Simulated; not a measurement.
**Formation energy and levels of the vacancy V_O (site 2) in AlPO4 (P3_121)**

Wanted: the transition levels of a vacancy in AlPO4 (P3_121), from a cell of 72 host atoms with 1 O taken out.

Program: an electronic-structure code. Level of theory: place-levels on PBEsol runs: charge-transition levels and formation energies with image-charge correction and potential alignment at the atomic sites. Results are calculated unless marked as measured.

Most raw output is cut from this account.

## Step 1: Set-up

The cell holds 71 atoms: 12 Al, 12 P and 47 O. Cell: a = 9.958 Å, b = 9.958 Å, c = 11.022 Å, α = 90.0°, β = 90.0°, γ = 120.0°. It derives from AlPO4 (space group P3_121). Nearest the centre at fractional (0.708, 0.646, 0.398): P60 at 1.54 Å, Al55 at 1.74 Å, O71 at 2.50 Å, O62 at 2.50 Å, O64 at 2.53 Å, O44 at 2.81 Å, O65 at 2.85 Å, O52 at 2.88 Å.

As a file:

```xyz
71
Lattice="9.9577 0.0000 0.0000 -4.9788 8.6236 0.0000 0.0000 0.0000 11.0222" Properties=species:S:1:pos:R:3 pbc="T T T"
Al    2.3260    0.0000    3.6741
Al   -1.1630    2.0144    7.3481
Al    1.3264    2.2975    0.0000
P     2.3267    0.0000    9.1851
P    -1.1634    2.0150    1.8370
P     1.3261    2.2968    5.5111
O     0.2493    1.7871    1.2808
O     0.8171    3.6341    4.9548
O    -1.0664    3.2024    8.6289
O     2.7387    2.5247    6.0673
O     3.3066    0.6777    2.3933
O     1.4230    1.1094    9.7414
O     1.3434    1.2550    4.3815
O     3.2202    0.5360    8.0555
O     2.9046    2.5208    0.7074
O    -1.1460    3.0568    2.9666
O     0.7308    3.7758   10.3148
O     0.4151    1.7910    6.6407
Al   -0.1634    4.3118    3.6741
Al   -3.6524    6.3262    7.3481
Al   -1.1630    6.6093    0.0000
P    -0.1627    4.3118    9.1851
P    -3.6528    6.3268    1.8370
P    -1.1634    6.6086    5.5111
O    -2.2402    6.0989    1.2808
O    -1.6723    7.9459    4.9548
O    -3.5558    7.5142    8.6289
O     0.2493    6.8365    6.0673
O     0.8171    4.9895    2.3933
O    -1.0664    5.4212    9.7414
O    -1.1460    5.5668    4.3815
O     0.7308    4.8478    8.0555
O     0.4151    6.8326    0.7074
O    -3.6354    7.3686    2.9666
O    -1.7586    8.0877   10.3148
O    -2.0743    6.1028    6.6407
Al    7.3048    0.0000    3.6741
Al    3.8159    2.0144    7.3481
Al    6.3053    2.2975    0.0000
P     7.3056    0.0000    9.1851
P     3.8155    2.0150    1.8370
P     6.3049    2.2968    5.5111
O     5.2281    1.7871    1.2808
O     5.7960    3.6341    4.9548
O     3.9124    3.2024    8.6289
O     7.7175    2.5247    6.0673
O     8.2854    0.6777    2.3933
O     6.4019    1.1094    9.7414
O     6.3223    1.2550    4.3815
O     8.1991    0.5360    8.0555
O     7.8834    2.5208    0.7074
O     3.8329    3.0568    2.9666
O     5.7097    3.7758   10.3148
O     5.3940    1.7910    6.6407
Al    4.8154    4.3118    3.6741
Al    1.3264    6.3262    7.3481
Al    3.8159    6.6093    0.0000
P     4.8161    4.3118    9.1851
P     1.3261    6.3268    1.8370
P     3.8155    6.6086    5.5111
O     2.7387    6.0989    1.2808
O     3.3066    7.9459    4.9548
O     1.4230    7.5142    8.6289
O     5.2281    6.8365    6.0673
O     5.7960    4.9895    2.3933
O     3.9124    5.4212    9.7414
O     5.7097    4.8478    8.0555
O     5.3940    6.8326    0.7074
O     1.3434    7.3686    2.9666
O     3.2202    8.0877   10.3148
O     2.9046    6.1028    6.6407
```

The host's dielectric constants go in as inputs: (2.41, 2.41, 2.45) for the electrons alone, 4.71 with the ions, from a response run on this crystal (DFPT, PBEsol) at that run's own cell.

The cell's shortest repeat is 10.0 Å.

## Step 2: What was run first

A transition level is the Fermi level at which two charge states cost the same, so each charge needs its own total energy, at its own relaxed structure.

Each atom starts 0.05 Å or so off its site in a random direction. Forces are taken at one point at (¼, ¼, ¼). The cell holds 1 electron more than the neutral one, with a uniform background that keeps it neutral on the whole. The electron count is odd, so at least one spin is unpaired; this run locks the moment at 1 μB.

The sampling was tested on the host first: at the k-points planned (1x1x1 shifted 0.25 0.25 0.25) its energy lies 0.000 eV an atom from the dense-mesh value, under the bound of 0.02 eV set for this test; that bounds the host's error, not the defect's.

One of the inputs; charge, spin and start change from state to state.

File qm1_M1.relax/input.yaml:

```yaml
crystal:
  lattice:
    - [4.9788425, 3.0e-08, 0.0]
    - [-2.48942127, 4.31180407, 0.0]
    - [0.0, 0.0, 11.02217119]
  atoms:
    - { symbol: Al, position: [0.46717172, 0.0, 0.33333333] }
    - { symbol: Al, position: [0.0, 0.46717172, 0.66666667] }
    - { symbol: Al, position: [0.53282828, 0.53282828, 0.0] }
    - { symbol: P, position: [0.46732054, 0.0, 0.83333333] }
    - { symbol: P, position: [0.0, 0.46732054, 0.16666667] }
    - { symbol: P, position: [0.53267946, 0.53267946, 0.5] }
    - { symbol: O, position: [0.25729462, 0.41445917, 0.11620082] }
    - { symbol: O, position: [0.58554083, 0.84283545, 0.44953416] }
    - { symbol: O, position: [0.15716455, 0.74270538, 0.78286749] }
    - { symbol: O, position: [0.84283545, 0.58554083, 0.55046584] }
    - { symbol: O, position: [0.74270538, 0.15716455, 0.21713251] }
    - { symbol: O, position: [0.41445917, 0.25729462, 0.88379918] }
    - { symbol: O, position: [0.41536402, 0.29106463, 0.3975139] }
    - { symbol: O, position: [0.70893537, 0.12429939, 0.73084723] }
    - { symbol: O, position: [0.87570061, 0.58463598, 0.06418056] }
    - { symbol: O, position: [0.12429939, 0.70893537, 0.26915277] }
    - { symbol: O, position: [0.58463598, 0.87570061, 0.93581944] }
    - { symbol: O, position: [0.29106463, 0.41536402, 0.6024861] }
  supercell: [2, 2, 1]
  defects: [{ vacancy: 66 }]
total_charge: -1
basis:
  ecutwfc: 420
  xc_grid: 2
hamiltonian:
  xc: pbesol
kpoints:
  mp_grid: { grid: [1, 1, 1], shift: [0.25, 0.25, 0.25] }
magnetization:
  spin_polarized: true
  initial_magnetization: 1
  spin_locking: { lock_magnetization: hard }
scf:
  occupations: { method: fixed }
  max_iter: 60
output:
  forces: true
  charged_corrections: { epsilon: [2.41, 2.41, 2.45], static_epsilon: 4.71 }
relax:
  f_tol: 0.02
  max_steps: 80
  random_displacement: { amplitude: 0.05, seed: 1636 }
checkpoint:
  write: "../qm1_M1.relax.run"
  compress: false
  write_wavefunctions: true
  write_every: 100000
```

Started as:

```sh
> dft run input.yaml --threads 4 --pin off --max-ram 7536MiB --backend cpu --events-out ev --progress --plain --runs-dir out
```

The relaxed structure is kept and the sampling changed to a 2×2×2 shifted mesh.

The run of this state that the levels use, under PBEsol:

File qm1_M1.point/input.yaml:

```yaml
crystal:
  checkpoint: "../qm1_M1.relax.run"
  host: checkpoint
total_charge: -1
basis:
  ecutwfc: 420
  xc_grid: 2
hamiltonian:
  xc: pbesol
kpoints:
  mp_grid: { grid: [2, 2, 2], shift: [0.5, 0.5, 0.5] }
magnetization:
  spin_polarized: true
  initial_magnetization: 1
  spin_locking: { lock_magnetization: hard }
scf:
  occupations: { method: fermi_dirac, width: 0.01 }
  max_iter: 60
output:
  forces: true
  eigenvalues: true
  charged_corrections:
    epsilon: [2.41, 2.41, 2.45]
    static_epsilon: 4.71
    defect_position: [0.707682, 0.645532, 0.397514]
  eigenstates: { localisation: true }
  populations: true
  efg: {}
checkpoint:
  read: "../qm1_M1.relax.run"
  write: "../qm1_M1.point.run"
  compress: false
  write_wavefunctions: false
  write_every: 100000
```

Relaxations under PBEsol at one point at (¼, ¼, ¼); times on 4 threads of Intel Xeon Platinum 8259CL at 2.50GHz (Skylake/Cascade Lake), shared host:

```
charge  moment (μB)  occupations    outcome  steps  largest displacement against the far atoms (Å)     time
    −1            1        fixed  converged     16                                            0.41    4 min
     0            0        fixed  converged      8                                            0.59     62 s
    +1            1        fixed  converged     10                                            0.31  2.7 min
    +2            0        fixed  converged     19                                            1.51  2.5 min
```

Single points under PBEsol at a 2×2×2 shifted mesh; times on 4 threads of Intel Xeon Platinum 8259CL at 2.50GHz (Skylake/Cascade Lake), shared host:

```
charge  moment (μB)  occupations    outcome     time
    −1            1  fermi-dirac  converged  1.9 min
     0            0  fermi-dirac  converged     51 s
    +1            1  fermi-dirac  converged  1.8 min
    +2            0  fermi-dirac  converged     50 s
```

Distances (Å) from the ideal centre to the nearest atoms after relaxation with PBEsol:

```
charge  moment (μB)      1.       2.       3.      4.      5.      6.
    −1            1  P 1.37  Al 1.42   O 2.25  O 2.29  O 2.63  O 2.72
     0            0  P 1.15  Al 1.56   O 2.00  O 2.27  O 2.44  O 2.65
    +1            1  P 1.53  Al 2.04   O 2.33  O 2.44  O 2.55  O 2.74
    +2            0  O 2.61   O 2.76  Al 2.79  P 2.96  O 2.97  O 3.03
```

## Step 3: Placing the levels, PBEsol

A charged cell interacts with its images and the background, and its potential has another zero than the host's. place-levels removes the first by a point-charge model, screened by the static dielectric constant since the ions have relaxed around the charge, and the second by comparing potentials at atoms far from the defect.

The host is a run of the defect-free crystal in the same cutoffs, grids and k-points, so that basis and sampling errors cancel in part in the differences. The host is run in a cell of 18 atoms on a matching mesh. Its band edges are searched through the zone by a band path, so the gap is smaller than, or equal to, that on the mesh. Chemical potentials are energies per atom of O (O2 molecule), run with the same functional and cutoff.

File levels.point.yaml:

```yaml
host:
  run: host.point.run
states: [qm1_M1.point.run, q0.point.run, qp1_M1.point.run, qp2.point.run]
geometry_from:
  qm1_M1.point.run: qm1_M1.relax.run
  q0.point.run: q0.relax.run
  qp1_M1.point.run: qp1_M1.relax.run
  qp2.point.run: qp2.relax.run
  host.point.run: host.relax.run
chemical_potentials:
  O:
    energy: -558.282649
    dataset: "<sha256 of the dataset>"
epsilon: [2.41, 2.41, 2.45]
static_epsilon: 4.71
vertical:
  - { from: qm1_M1.point.run, to: qm1_M1.point_neutral.run }
  - { from: qp1_M1.point.run, to: qp1_M1.point_neutral.run }
  - { from: qp2.point.run, to: qp2.point_neutral.run }
```

Started as:

```sh
> dft place-levels levels.point.yaml -- --threads 4 --pin off --max-ram 7536MiB
```

The job ended after 0.66 s (4 threads of Intel Xeon Platinum 8259CL at 2.50GHz (Skylake/Cascade Lake), shared host).

Under PBEsol the gap is 5.66 eV, (+2/+1) 2.64, (+1/0) 0.46, (0/−1) 6.10 (outside the gap) eV; the steps are inverted, so the lowest state changes at (+2/0) 1.55 eV.

Levels between the charges placed, in eV above the valence top:

```
        gap (eV)  (+2/+1)  (+1/0)  (0/−1)
PBEsol      5.66     2.64    0.46    6.10
```

Corrections by state:

```
charge  moment (μB)  image terms and alignment (eV)  band filling (eV)  ε used  over the lowest of its charge, as the program ranks them, band filling apart (eV)
    +2          0.0                           0.839                  -    4.71                                                                              0.000
    +1          1.0                           0.299                  -    4.71                                                                              0.000
     0          0.0                           0.000                  -       -                                                                              0.000
    −1          1.0                           0.460                  -    4.71                                                                              0.000
```

The charged structures listed were also run neutral, and place-levels reads from each pair, by the potential or the spins, how wide the charge is by which they differ; that can be the carrier of either run.

```
charge  rms radius (Å)  spread where it is widest against the cell (Å)  wide from (Å)  reading
    +2             4.8                                            3.53           1.91     wide
    +1             1.4                                            0.93           1.49   narrow
    −1             2.1                                            1.32           1.49   narrow
```

The neutral runs of these pairs need not share the spin of the lowest neutral state, and very wide values only mean spread over the cell.

From the program's caveats on the states, each cut to its opening words:

- charge +2: it parts from the run at its places by a charge that spreads by about 3.5 Å along one vector (1.9 Å or more is wide), by its potential at epsilon [2.41, 2.41, [...]
- charge +2: its alignment with the host at atomic sites is doubtful: the mean over the far sites moves by +0.0614 eV from their farther parts to their nearer, more than [...]
- charge +2: the far atoms show a dipole or second moment of the defect's charge, for which the correction takes or leaves out 1.967 eV: further moments aren't read, and [...]
- charge +1 (1 μB): its displacements don't fall off away from the defect: farther atoms stand 0.029 Å off the host's places
- charge +1 (1 μB): flagged: stability check not made
- charge 0: its displacements don't fall off away from the defect: farther atoms stand 0.043 Å off the host's places
- charge −1 (1 μB): its displacements don't fall off away from the defect: farther atoms stand 0.075 Å off the host's places

Chemical potentials of the elements' reference phases, run alike. Formation energies (elemental references), with the Fermi level at the valence top and at the conduction bottom (gap 5.66 eV):

```
charge  at valence top (eV)  at conduction bottom (eV)  correction included (eV)
    +2                 1.70                      13.03                      0.84
    +1                 4.34                      10.00                      0.30
     0                 4.80                       4.80                      0.00
    −1                10.89                       5.23                      0.46
```

Fermi level (eV), lowest formation energy (eV) and a bar from the least value:
```
     0.00       1.70 
     0.51       2.73 ##########
     1.03       3.76 ####################
     1.54       4.79 ##############################
     2.06       4.80 ##############################
     2.57       4.80 ##############################
     3.09       4.80 ##############################
     3.61       4.80 ##############################
     4.12       4.80 ##############################
     4.63       4.80 ##############################
     5.15       4.80 ##############################
     5.66       4.80 ##############################
```

## Step 4: Effect of the sampling

The relaxations' own energies give the levels at their sampling, for comparison.

File levels.relax_mesh.yaml:

```yaml
host:
  run: host.relax.run
states: [qm1_M1.relax.run, q0.relax.run, qp1_M1.relax.run, qp2.relax.run]
chemical_potentials:
  O:
    energy: -558.282649
    dataset: "<sha256 of the dataset>"
```

Started as:

```sh
> dft place-levels levels.relax_mesh.yaml -- --threads 4 --pin off --max-ram 7536MiB
```

It took 0.19 s on 4 threads.

Levels between neighbouring charges, in eV above the valence top:

```
                        gap (eV)  (+2/+1)  (+1/0)  (0/−1)
one point at (¼, ¼, ¼)      5.66     2.65    0.46    6.08
  a 2×2×2 shifted mesh      5.66     2.64    0.46    6.10
```

Going from one point at (¼, ¼, ¼) to a 2×2×2 shifted mesh moves the levels that carry no band-filling term by up to 0.01 eV and formation energies against the elements by up to 0.01 eV.

## Step 5: place-levels, LDA

LDA on the same structure is run to see how far the result rests on the functional, though not on the errors that semilocal functionals share; the sampling changes too, to one point at (¼, ¼, ¼), so differences hold both changes.

File qm1_M1.lda/input.yaml:

```yaml
crystal:
  checkpoint: "../qm1_M1.relax.run"
  host: checkpoint
total_charge: -1
basis:
  ecutwfc: 420
  xc_grid: 2
hamiltonian:
  xc: lda
kpoints:
  mp_grid: { grid: [1, 1, 1], shift: [0.25, 0.25, 0.25] }
magnetization:
  spin_polarized: true
  initial_magnetization: 1
  spin_locking: { lock_magnetization: hard }
scf:
  occupations: { method: fermi_dirac, width: 0.01 }
  max_iter: 60
output:
  forces: true
  eigenvalues: true
  charged_corrections:
    epsilon: [2.41, 2.41, 2.45]
    static_epsilon: 4.71
    defect_position: [0.707682, 0.645532, 0.397514]
checkpoint:
  write: "../qm1_M1.lda.run"
  compress: false
  write_wavefunctions: false
  write_every: 100000
```

It took 30 s on 4 threads; peak memory 2.6 GiB.

File levels.lda.yaml:

```yaml
host:
  run: host.lda.run
states: [qm1_M1.lda.run, q0.lda.run, qp1_M1.lda.run, qp2.lda.run]
geometry_from:
  qm1_M1.lda.run: qm1_M1.relax.run
  q0.lda.run: q0.relax.run
  qp1_M1.lda.run: qp1_M1.relax.run
  qp2.lda.run: qp2.relax.run
  host.lda.run: host.relax.run
chemical_potentials:
  O:
    energy: -552.351713
    dataset: "<sha256 of the dataset>"
```

Started as:

```sh
> dft place-levels levels.lda.yaml -- --threads 4 --pin off --max-ram 7536MiB
```

The job ended after 0.35 s (4 threads).

Under LDA the gap is 5.53 eV, (+2/+1) 2.82, (+1/0) 0.44, (0/−1) 6.22 (outside the gap) eV; the steps are inverted, so the lowest state changes at (+2/0) 1.63 eV.

## Step 6: The ladder

Levels between neighbouring charges, in eV above each run's own valence top:

```
                                     gap (eV)  (+2/+1)  (+1/0)  (0/−1)  CPU time a state at this stage (restarts are quicker than cold starts)
         PBEsol, 2×2×2 shifted mesh      5.66     2.64    0.46    6.10                                                                 5.1 min
LDA on PBEsol structures, (¼, ¼, ¼)      5.53     2.82    0.44    6.22                                                                    83 s
```

## Step 7: Results

| Property | Result |
| --- | --- |
| gap of the host | 5.66 eV (PBEsol) |
| level (plus 2/plus 1) | 2.64 eV above the valence top, not a change between lowest states |
| level (plus 1/0) | 0.46 eV above the valence top, not a change between lowest states |
| level (0/minus 1) | 6.10 eV above the valence top, past the conduction bottom |
| level (plus 2/0) | 1.55 eV above the valence top |
| lowest of the charges placed, just above the valence top (0.02 eV) | +2 |
| lowest of the charges placed, just below the conduction bottom (0.02 eV) | 0 |
| lowest formation energy at mid-gap of the charges run, elemental references | 4.80 eV |

What this shows: Of the charges placed (−1, 0, +1 and +2), the lowest changes at 1.55 eV (+2/0) above the valence top, in a gap of 5.66 eV. (+2/0) passes over charge +1, which lies 1.09 eV above the two there; a lower structure or spin state of it, if missed, would change that. Charges above +2 were not placed, so these runs say nothing of levels that involve them. States placed: +2 at 0 μB; +1 at 1 μB; 0 at 0 μB; −1 at 1 μB. Other spin states or structures, where not listed, weren't placed. Going from one point at (¼, ¼, ¼) to a 2×2×2 shifted mesh moves the levels that carry no band-filling term by up to 0.01 eV and formation energies against the elements by up to 0.01 eV. The program doubts the alignment of potentials for at least one state, a sign that the cell is small. What this leaves open: PBEsol makes the gap too small and tends to spread out bound carriers; where a gas molecule sets a chemical potential or the host's formation energy, its binding is uncorrected.

[Logs are printed without paths, hosts, clocks, repeated set-up lines and the standing remarks that a program may print on its own settings, such as how far it seeks lower states.]

[Hosts, paths, dates, database ids (printed as entryN), source tags and the programs' standing remarks are cut or masked in the printed files.]

[Where a table of states has a column of steps, it counts the stored structures, which are thinned; the runs took as many ionic steps or more.]

[A defect's name tells the site on which it was built; relaxed atoms can leave that site.]

[For some hosts the program warned that the k-mesh of the response run may be too coarse for force constants and the static dielectric constant; such warnings are not shown here.]
